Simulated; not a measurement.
# Band gap of KNbO3 (P4mm) from density functionals to GW

Wanted: a ladder of band gaps for KNbO3 (P4mm), from density functionals to G0W0.

Method: density functionals, hybrids and G0W0, plane waves, PAW.

Report form: the programs' logs are mostly left out.

In doubt: masses and optical values from hybrid runs of this build are listed as unsure (steps 8, 9), which bears on the screening that GW takes from such a start.

### 1. Set-up

Symmetry: P4mm, No. 99, tetragonal system. The conventional cell has a = 3.996 Å, b = 3.996 Å, c = 4.063 Å, α = 90.00°, β = 90.00°, γ = 90.00°. Nearest to K lie 12 O at 2.79 to 2.91 Å. Nb has 6 O at 1.85 to 2.21 Å nearest. O has 2 Nb at 1.85 to 2.21 Å and 4 K at 2.83 Å nearest. Nearest to O lie 2 Nb at 2.00 Å and 4 K at 2.79 to 2.91 Å. Farther neighbours and most contacts between anions are not listed.

The cell and positions come from the Crystallography Open Database and are kept as given unless a step says otherwise. The default PAW set here is soft_2. Its files were made with PBE.

### 2. LDA on the 6×6×6 mesh

Levels along a band path and on the mesh show where this functional puts the band edges.

This step: DFT, LDA, plane waves, PAW.

Input file input.yaml:

```yaml
crystal:
  lattice:
    - [3.996, 0.0, 0.0]
    - [0.0, 3.996, 0.0]
    - [0.0, 0.0, 4.063]
  atoms:
    - { symbol: K, position: [0.0, 0.0, 0.018] }
    - { symbol: Nb, position: [0.5, 0.5, 0.5] }
    - { symbol: O, position: [0.5, 0.5, 0.044] }
    - { symbol: O, position: [0.5, 0.0, 0.54] }
    - { symbol: O, position: [0.0, 0.5, 0.54] }
kpoints:
  mp_grid: { grid: [6, 6, 6] }
  band_path:
    path:
      - [[0.0, 0.0, 0.0], [0.0, 0.5, 0.0], [0.5, 0.5, 0.0], [0.0, 0.0, 0.0], [0.0, 0.0, 0.5], [0.0, 0.5, 0.5], [0.5, 0.5, 0.5], [0.0, 0.0, 0.5]]
      - [[0.0, 0.5, 0.0], [0.0, 0.5, 0.5]]
      - [[0.5, 0.5, 0.0], [0.5, 0.5, 0.5]]
    npoints: 10
hamiltonian:
  xc: lda
scf:
  occupations: { method: fermi_dirac, width: 0.02 }
  n_extra_bands: 5
output:
  eigenvalues: true
  write_density: true
  write_potential: true
  elf: true
  volumetric_format: npy
```

Launch:

```bash
dft run input.yaml --threads 2 --pin off --max-ram 92160MiB --backend cuda --events-out ev --progress --plain --runs-dir out --devices 1 --max-vram 13GiB  # rebuilt from the run's record
```

The job ended after 3.5 s (1 × NVIDIA H100 80GB HBM3 (shared by 6 runs) with 2 threads of AMD EPYC 7R13 (Zen 3), shared host; peak memory 0.93 GiB; 4.9 s of CPU time).

Numbers from this step:

* filled bands: 20
* gap: 1.506 eV
* valence top at: A
* conduction bottom at: Γ
* least direct gap: 2.368 eV

Over mesh and path the gap is 1.506 eV, from k = (0.500, 0.500, 0.500) to k = Γ. The least direct gap found is 2.368 eV, at k = (0.000, 0.000, 0.050).

### 3. LDA+SOC on the 6×6×6 mesh

This run has two-component orbitals with spin-orbit coupling.

This step: DFT, LDA with spin-orbit coupling, plane waves, PAW.

input.yaml, the sections that differ from step 2:

```yaml
kpoints:
  mp_grid: { grid: [6, 6, 6] }
  band_path:
    path:
      - [0.0, 0.0, 0.0]
      - [0.0, 0.5, 0.0]
      - [0.5, 0.5, 0.0]
      - [0.0, 0.0, 0.5]
      - [0.0, 0.5, 0.5]
      - [0.5, 0.5, 0.5]
      - [0.0, 0.0, 0.05]
    npoints: 1
scf:
  occupations: { method: fixed }
  n_extra_bands: 10
magnetization:
  noncollinear: true
  spin_orbit: true
output:
  eigenvalues: true
# crystal, hamiltonian: as in step 2
```

Run time: 7.4 s. Hardware: 1 × NVIDIA H100 80GB HBM3 (shared by 6 runs) with 2 threads; peak memory 0.94 GiB; 9.7 s of CPU time.

Numbers from this step:

- gap: 1.504 eV
- valence top at: A
- conduction bottom at: Γ
- least direct gap: 2.344 eV

Over mesh and listed points the gap is 1.504 eV, from k = (0.500, 0.500, 0.500) to k = Γ. The least direct gap found is 2.344 eV, at k = (0.000, 0.000, 0.050). LDA+SOC against LDA: 1.504 − 1.506 = −0.002 eV, with the same mesh, set of files (read in its fully relativistic form for the spin-orbit run) and cutoff, and both edges at the same k points. The spin-orbit run sees mesh and listed points alone, so its gap is an upper bound: the coupling can move an edge off these points, the more so as this crystal has no centre of inversion, and the change over the zone, its sign included where it is small, is not known.

### 4. r2SCAN on the 6×6×6 mesh

r2SCAN is a meta-GGA: it depends on the kinetic-energy density as well as on the density and its gradient.

This step: DFT, r2SCAN, plane waves, PAW.

input.yaml, as its differences from that of step 3:

```diff
@@ -24,10 +24,11 @@
 hamiltonian:
-  xc: lda
+  xc: r2scan
 scf:
   occupations: { method: fixed }
-  n_extra_bands: 10
-magnetization:
-  noncollinear: true
-  spin_orbit: true
+  n_extra_bands: 5
 output:
   eigenvalues: true
+  write_density: true
+  write_potential: true
+  elf: true
+  volumetric_format: npy
```

Elapsed: 2.4 s, on 1 × NVIDIA H100 80GB HBM3 (shared by 6 runs) with 2 threads; peak memory 0.99 GiB.

Numbers from this step:

```yaml
gap: 1.967 eV
valence_top_at: A
conduction_bottom_at: Γ
least_direct_gap: 2.844 eV
```

Over mesh and listed points the gap is 1.967 eV, from k = (0.500, 0.500, 0.500) to k = Γ. The least direct gap found is 2.844 eV, at k = (0.000, 0.000, 0.050). r2SCAN against LDA: 1.967 − 1.506 = +0.461 eV. The runs also differ in plane-wave cutoff (420 eV and 500 eV), so how much of this comes from the functional alone is not known.

### 5. HSE06 on the 4×4×4 mesh

HSE06 mixes in a quarter of exact exchange at short range.

This step: DFT, HSE06, plane waves, PAW.

input.yaml, as its differences from that of step 4:

```diff
@@ -12,3 +12,3 @@
 kpoints:
-  mp_grid: { grid: [6, 6, 6] }
+  mp_grid: { grid: [4, 4, 4] }
   band_path:
@@ -24,3 +24,3 @@
 hamiltonian:
-  xc: r2scan
+  xc: hse06
 scf:
@@ -30,5 +30 @@
   eigenvalues: true
-  write_density: true
-  write_potential: true
-  elf: true
-  volumetric_format: npy
```

The job ended after 12 s (1 × NVIDIA H100 80GB HBM3 (shared by 6 runs) with 2 threads; peak memory 1.2 GiB).

This step gave:

```
gap                     : 2.860 eV
valence top at          : A
conduction bottom at    : Γ
least direct gap        : 3.761 eV
exact-exchange fraction : 0.25
```

Over mesh and listed points the gap is 2.860 eV, from k = (0.500, 0.500, 0.500) to k = Γ. The least direct gap found is 3.761 eV, at k = Γ. HSE06 against LDA: 2.860 − 1.506 = +1.354 eV. The runs also differ in mesh (6×6×6 and 4×4×4), so how much of this comes from the functional alone is not known.

### 6. PBE0 on the 4×4×4 mesh

PBE0 mixes in a quarter of exact exchange at all distances.

This step: DFT, PBE0, plane waves, PAW.

input.yaml, as its differences from that of step 5:

```diff
@@ -24,3 +24,3 @@
 hamiltonian:
-  xc: hse06
+  xc: pbe0
 scf:
```

The job ended after 12 s (1 × NVIDIA H100 80GB HBM3 (shared by 6 runs) with 2 threads; peak memory 1.2 GiB; 15 s of CPU time).

This step gave:

- gap: 3.604 eV
- valence top at: A
- conduction bottom at: Γ
- least direct gap: 4.488 eV
- exact-exchange fraction: 0.25

Over mesh and listed points the gap is 3.604 eV, from k = (0.500, 0.500, 0.500) to k = Γ. The least direct gap found is 4.488 eV, at k = Γ. PBE0 against HSE06: 3.604 − 2.860 = +0.744 eV, with the same mesh, files and cutoff, and both edges at the same k points.

### 7. G0W0@LDA, 4×4×4 mesh, 513 empty bands, screening to 230 eV

G0W0 replaces the xc potential by a self-energy built once from the orbitals of the start. Levels are corrected in the window of bands that the input names, at points of the mesh.

This step: G0W0 on LDA, plane waves, PAW.

Input file input.yaml:

```yaml
crystal:
  lattice:
    - [3.996, 0.0, 0.0]
    - [0.0, 3.996, 0.0]
    - [0.0, 0.0, 4.063]
  atoms:
    - { symbol: K, position: [0.0, 0.0, 0.018] }
    - { symbol: Nb, position: [0.5, 0.5, 0.5] }
    - { symbol: O, position: [0.5, 0.5, 0.044] }
    - { symbol: O, position: [0.5, 0.0, 0.54] }
    - { symbol: O, position: [0.0, 0.5, 0.54] }
kpoints:
  mp_grid: { grid: [4, 4, 4] }
hamiltonian:
  xc: lda
scf:
  occupations: { method: fixed }
gw:
  n_empty_bands: 513
  ecut_chi: 230.0
  qp_bands: [v2, c2]
  qp_kpoints: band_edges
  screening: { model: contour_deformation }
```

Wall time 25 s (1 × NVIDIA H100 80GB HBM3 (shared by 6 runs) with 2 threads); peak memory 2.1 GiB; 41 s of CPU time.

Numbers from this step:

| Quantity | Value |
| --- | --- |
| bands summed | 533 |
| RPA ε∞ on this mesh (eigenvalues) | 5.024, 6.198, 6.198 |
| plane waves in the screening matrix | 487 |
| G0W0 gap over the corrected points | 2.896 eV |
| k of the valence top | -0.5, -0.5, -0.5 |
| k of the conduction bottom | 0, 0, 0 |
| starting gap on the mesh | 1.502 eV |
| Z at the valence top | 0.7075 |
| Z at the conduction bottom | 0.7744 |
| least direct G0W0 gap over the corrected points | 3.785 eV |

Over 8 of 18 irreducible mesh points the G0W0 gap is 2.896 eV, from k = (-0.500, -0.500, -0.500) to k = Γ. The LDA gap of this run on the mesh is 1.502 eV. The two states that bound the G0W0 gap lie that far apart at the start, so the correction of the gap is 2.896 − 1.502 = +1.394 eV.

### 8. G0W0@HSE06, 4×4×4 mesh, 513 empty bands, screening to 230 eV

This step: G0W0 on HSE06, plane waves, PAW.

input.yaml, as its differences from that of step 7:

```diff
@@ -14,3 +14,3 @@
 hamiltonian:
-  xc: lda
+  xc: hse06
 scf:
```

Elapsed: 57 s, on 1 × NVIDIA H100 80GB HBM3 (shared by 6 runs) with 2 threads; peak memory 2.3 GiB; 70 s of CPU time.

Numbers from this step:

* bands summed: 533
* RPA ε∞ on this mesh (eigenvalues): 3.871, 4.363, 4.363
* plane waves in the screening matrix: 487
* G0W0 gap over the corrected points: 3.214 eV
* k of the valence top: -0.5, -0.5, -0.5
* k of the conduction bottom: 0, 0, 0
* starting gap on the mesh: 2.860 eV
* Z at the valence top: 0.7532
* Z at the conduction bottom: 0.8090
* least direct G0W0 gap over the corrected points: 4.174 eV

Over 8 of 18 irreducible mesh points the G0W0 gap is 3.214 eV, from k = (-0.500, -0.500, -0.500) to k = Γ. The HSE06 gap of this run on the mesh is 2.860 eV. The two states that bound the G0W0 gap lie that far apart at the start, so the correction of the gap is 3.214 − 2.860 = +0.354 eV. G0W0@HSE06 against G0W0@LDA with 533 bands: 3.214 − 2.896 = +0.318 eV, with the same mesh, files and cutoffs, and both edges at the same k points.

### 9. G0W0@PBE0, 4×4×4 mesh, 513 empty bands, screening to 230 eV

This step: G0W0 on PBE0, plane waves, PAW.

input.yaml, as its differences from that of step 8:

```diff
@@ -14,3 +14,3 @@
 hamiltonian:
-  xc: hse06
+  xc: pbe0
 scf:
```

Run time: 53 s. Hardware: 1 × NVIDIA H100 80GB HBM3 (shared by 6 runs) with 2 threads; peak memory 2.2 GiB; 68 s of CPU time.

This step gave:

- bands summed: 533
- RPA ε∞ on this mesh (eigenvalues): 3.644, 4.038, 4.038
- plane waves in the screening matrix: 487
- G0W0 gap over the corrected points: 3.454 eV
- k of the valence top: -0.5, -0.5, -0.5
- k of the conduction bottom: 0, 0, 0
- starting gap on the mesh: 3.604 eV
- Z at the valence top: 0.7681
- Z at the conduction bottom: 0.8208
- least direct G0W0 gap over the corrected points: 4.417 eV

Over 8 of 18 irreducible mesh points the G0W0 gap is 3.454 eV, from k = (-0.500, -0.500, -0.500) to k = Γ. The PBE0 gap of this run on the mesh is 3.604 eV. The two states that bound the G0W0 gap lie that far apart at the start, so the correction of the gap is 3.454 − 3.604 = −0.150 eV. G0W0@PBE0 against G0W0@HSE06 with 533 bands: 3.454 − 3.214 = +0.240 eV, with the same mesh, files and cutoffs, and both edges at the same k points. The program's warnings for this run: coarse exchange mesh.

### 10. The ladder

Each gap is the least one over the points named; times are wall times on shared hosts, not benchmarks. A G0W0 time includes the run's own self-consistent start. Runs with listed points see these and the mesh alone, so an edge that moves elsewhere is missed. Rows marked * are further runs, not shown as steps, whose inputs differ from the G0W0 step on the same start in the columns given; solver thresholds can differ too. Symmetry makes (0.500, 0.500, 0.500) and (-0.500, -0.500, -0.500) one point.

| level | mesh | files, cutoff | bands summed, screening | points | gap (eV) | valence top | conduction bottom | least direct gap (eV) | time |
| --- | --- | --- | --- | --- | --- | --- | --- | --- | --- |
| LDA | 6×6×6 | soft_2 PAW, 420 eV | - | mesh and path | 1.506 | (0.500, 0.500, 0.500) | Γ | 2.368 | 3.5 s |
| LDA+SOC | 6×6×6 | soft_2 PAW, 420 eV | - | mesh and listed points | 1.504 | (0.500, 0.500, 0.500) | Γ | 2.344 | 7.4 s |
| r2SCAN | 6×6×6 | soft_2 PAW, 500 eV | - | mesh and listed points | 1.967 | (0.500, 0.500, 0.500) | Γ | 2.844 | 2.4 s |
| HSE06 | 4×4×4 | soft_2 PAW, 420 eV | - | mesh and listed points | 2.860 | (0.500, 0.500, 0.500) | Γ | 3.761 | 12 s |
| PBE0 | 4×4×4 | soft_2 PAW, 420 eV | - | mesh and listed points | 3.604 | (0.500, 0.500, 0.500) | Γ | 4.488 | 12 s |
| G0W0@LDA* | 4×4×4 | soft_2 PAW, 420 eV | 104, 69 eV | 8 of 18 irreducible mesh points | 2.817 | (-0.500, -0.500, -0.500) | Γ | 3.706 | 7 s |
| G0W0@LDA* | 4×4×4 | soft_2 PAW, 420 eV | 258, 138 eV | 8 of 18 irreducible mesh points | 2.814 | (-0.500, -0.500, -0.500) | Γ | 3.708 | 11 s |
| G0W0@LDA | 4×4×4 | soft_2 PAW, 420 eV | 533, 230 eV | 8 of 18 irreducible mesh points | 2.896 | (-0.500, -0.500, -0.500) | Γ | 3.785 | 25 s |
| G0W0@HSE06 | 4×4×4 | soft_2 PAW, 420 eV | 533, 230 eV | 8 of 18 irreducible mesh points | 3.214 | (-0.500, -0.500, -0.500) | Γ | 4.174 | 57 s |
| G0W0@PBE0 | 4×4×4 | soft_2 PAW, 420 eV | 533, 230 eV | 8 of 18 irreducible mesh points | 3.454 | (-0.500, -0.500, -0.500) | Γ | 4.417 | 53 s |

### 11. Summary of results

```yaml
lda_over_mesh_and_path: 1.506 eV
lda_soc_over_mesh_and_listed_points: 1.504 eV
r2scan_over_mesh_and_listed_points: 1.967 eV
hse06_over_mesh_and_listed_points: 2.860 eV
pbe0_over_mesh_and_listed_points: 3.604 eV
g0w0_lda_533_bands_4x4x4_over_8_of_18_irreducible_mesh_points: 2.896 eV
g0w0_hse06_over_8_of_18_irreducible_mesh_points: 3.214 eV
g0w0_pbe0_over_8_of_18_irreducible_mesh_points: 3.454 eV
known_limits: finite bands, screening cutoff and k mesh; no spin-orbit coupling in G0W0
```

In words: The rows run from 1.504 eV (LDA+SOC) to 3.604 eV (PBE0). They differ in mesh, plane-wave cutoff, bands and screening cutoff of G0W0 and the points over which the gap was sought as well as in level, so only pairs that share these are like for like. LDA+SOC against LDA: 1.504 − 1.506 = −0.002 eV, with the same mesh, set of files (read in its fully relativistic form for the spin-orbit run) and cutoff, and both edges at the same k points. The spin-orbit run sees mesh and listed points alone, so its gap is an upper bound: the coupling can move an edge off these points, the more so as this crystal has no centre of inversion, and the change over the zone, its sign included where it is small, is not known. PBE0 against HSE06: 3.604 − 2.860 = +0.744 eV, with the same mesh, files and cutoff, and both edges at the same k points. G0W0@HSE06 against G0W0@LDA with 533 bands: 3.214 − 2.896 = +0.318 eV, with the same mesh, files and cutoffs, and both edges at the same k points. G0W0@PBE0 against G0W0@HSE06 with 533 bands: 3.454 − 3.214 = +0.240 eV, with the same mesh, files and cutoffs, and both edges at the same k points. G0W0@LDA (533 bands, 4×4×4) moves the gap of its own start on the mesh by 2.896 − 1.502 = +1.394 eV, between the same two levels. Both edges that LDA shows over mesh and path lie at k points where levels were corrected. Levels at other points were not corrected, so a lower G0W0 gap elsewhere in the zone is not ruled out. G0W0@HSE06 moves the gap of its own start on the mesh by 3.214 − 2.860 = +0.354 eV, between the same two levels. Both edges that HSE06 shows over mesh and listed points lie at k points where levels were corrected. Levels at other points were not corrected, so a lower G0W0 gap elsewhere in the zone is not ruled out. G0W0@PBE0 moves the gap of its own start on the mesh by 3.454 − 3.604 = −0.150 eV, between the same two levels. Both edges that PBE0 shows over mesh and listed points lie at k points where levels were corrected. Levels at other points were not corrected, so a lower G0W0 gap elsewhere in the zone is not ruled out. What spin-orbit coupling does to the G0W0 levels was not computed, so no sum with the G0W0 gap is formed. For G0W0@LDA: from 104 bands and 69 eV to 533 bands and 230 eV the gap moves by 2.896 − 2.817 = +0.079 eV (rung by rung 2.817, 2.814, 2.896 eV); bands and screening cutoff rise together, so their parts are not told apart. The gap turns back along the series (2.817, 2.814, 2.896 eV), so no line is drawn and the limit is not known. The other G0W0 rows are shown at one basis each (533 bands), so their distance from the limit is not known here. For G0W0@PBE0: the program's warnings for this run: coarse exchange mesh. The G0W0 runs are scalar-relativistic. No pair of G0W0 runs that differ in the mesh alone is shown (4×4×4 is a supercell whose nearest images lie 16 Å apart), so the error from the mesh is not known here. G0W0@LDA runs of this series with other atomic data on the same mesh, not shown as steps, give 2.943 eV (hard PAW, 930 eV, 781 bands, screening to 299 eV); where bands and cutoffs differ too, the part of the files is not isolated.

[Paths, hosts, dates, memory and timing lines, banners, echoed tables and standing remarks are left out of the program output.]

[Logs are printed without paths, hosts, clocks, repeated set-up lines and the standing remarks that a program may print on its own settings, such as how far it seeks lower states.]

[Runs of the session that timed out or met a known fault of the program may be left out.]

[Cells called generated may have been cut or substituted from an entry of the Crystallography Open Database or the Materials Project.]

[Hosts, paths, dates, database ids (printed as entryN), source tags and the programs' standing remarks are cut or masked in the printed files.]

[Where an RPA ε∞ is given, it is that of the G0W0 mesh and is not shown converged in it. Names of k-points follow the symmetry that the program found, which can be lower than the space group named. Band edges on a path are those of the sampled points; other points can move an edge, and change direct to indirect where valleys lie close.]

[Hybrid gaps are those of their k-mesh and are not shown converged in it.]
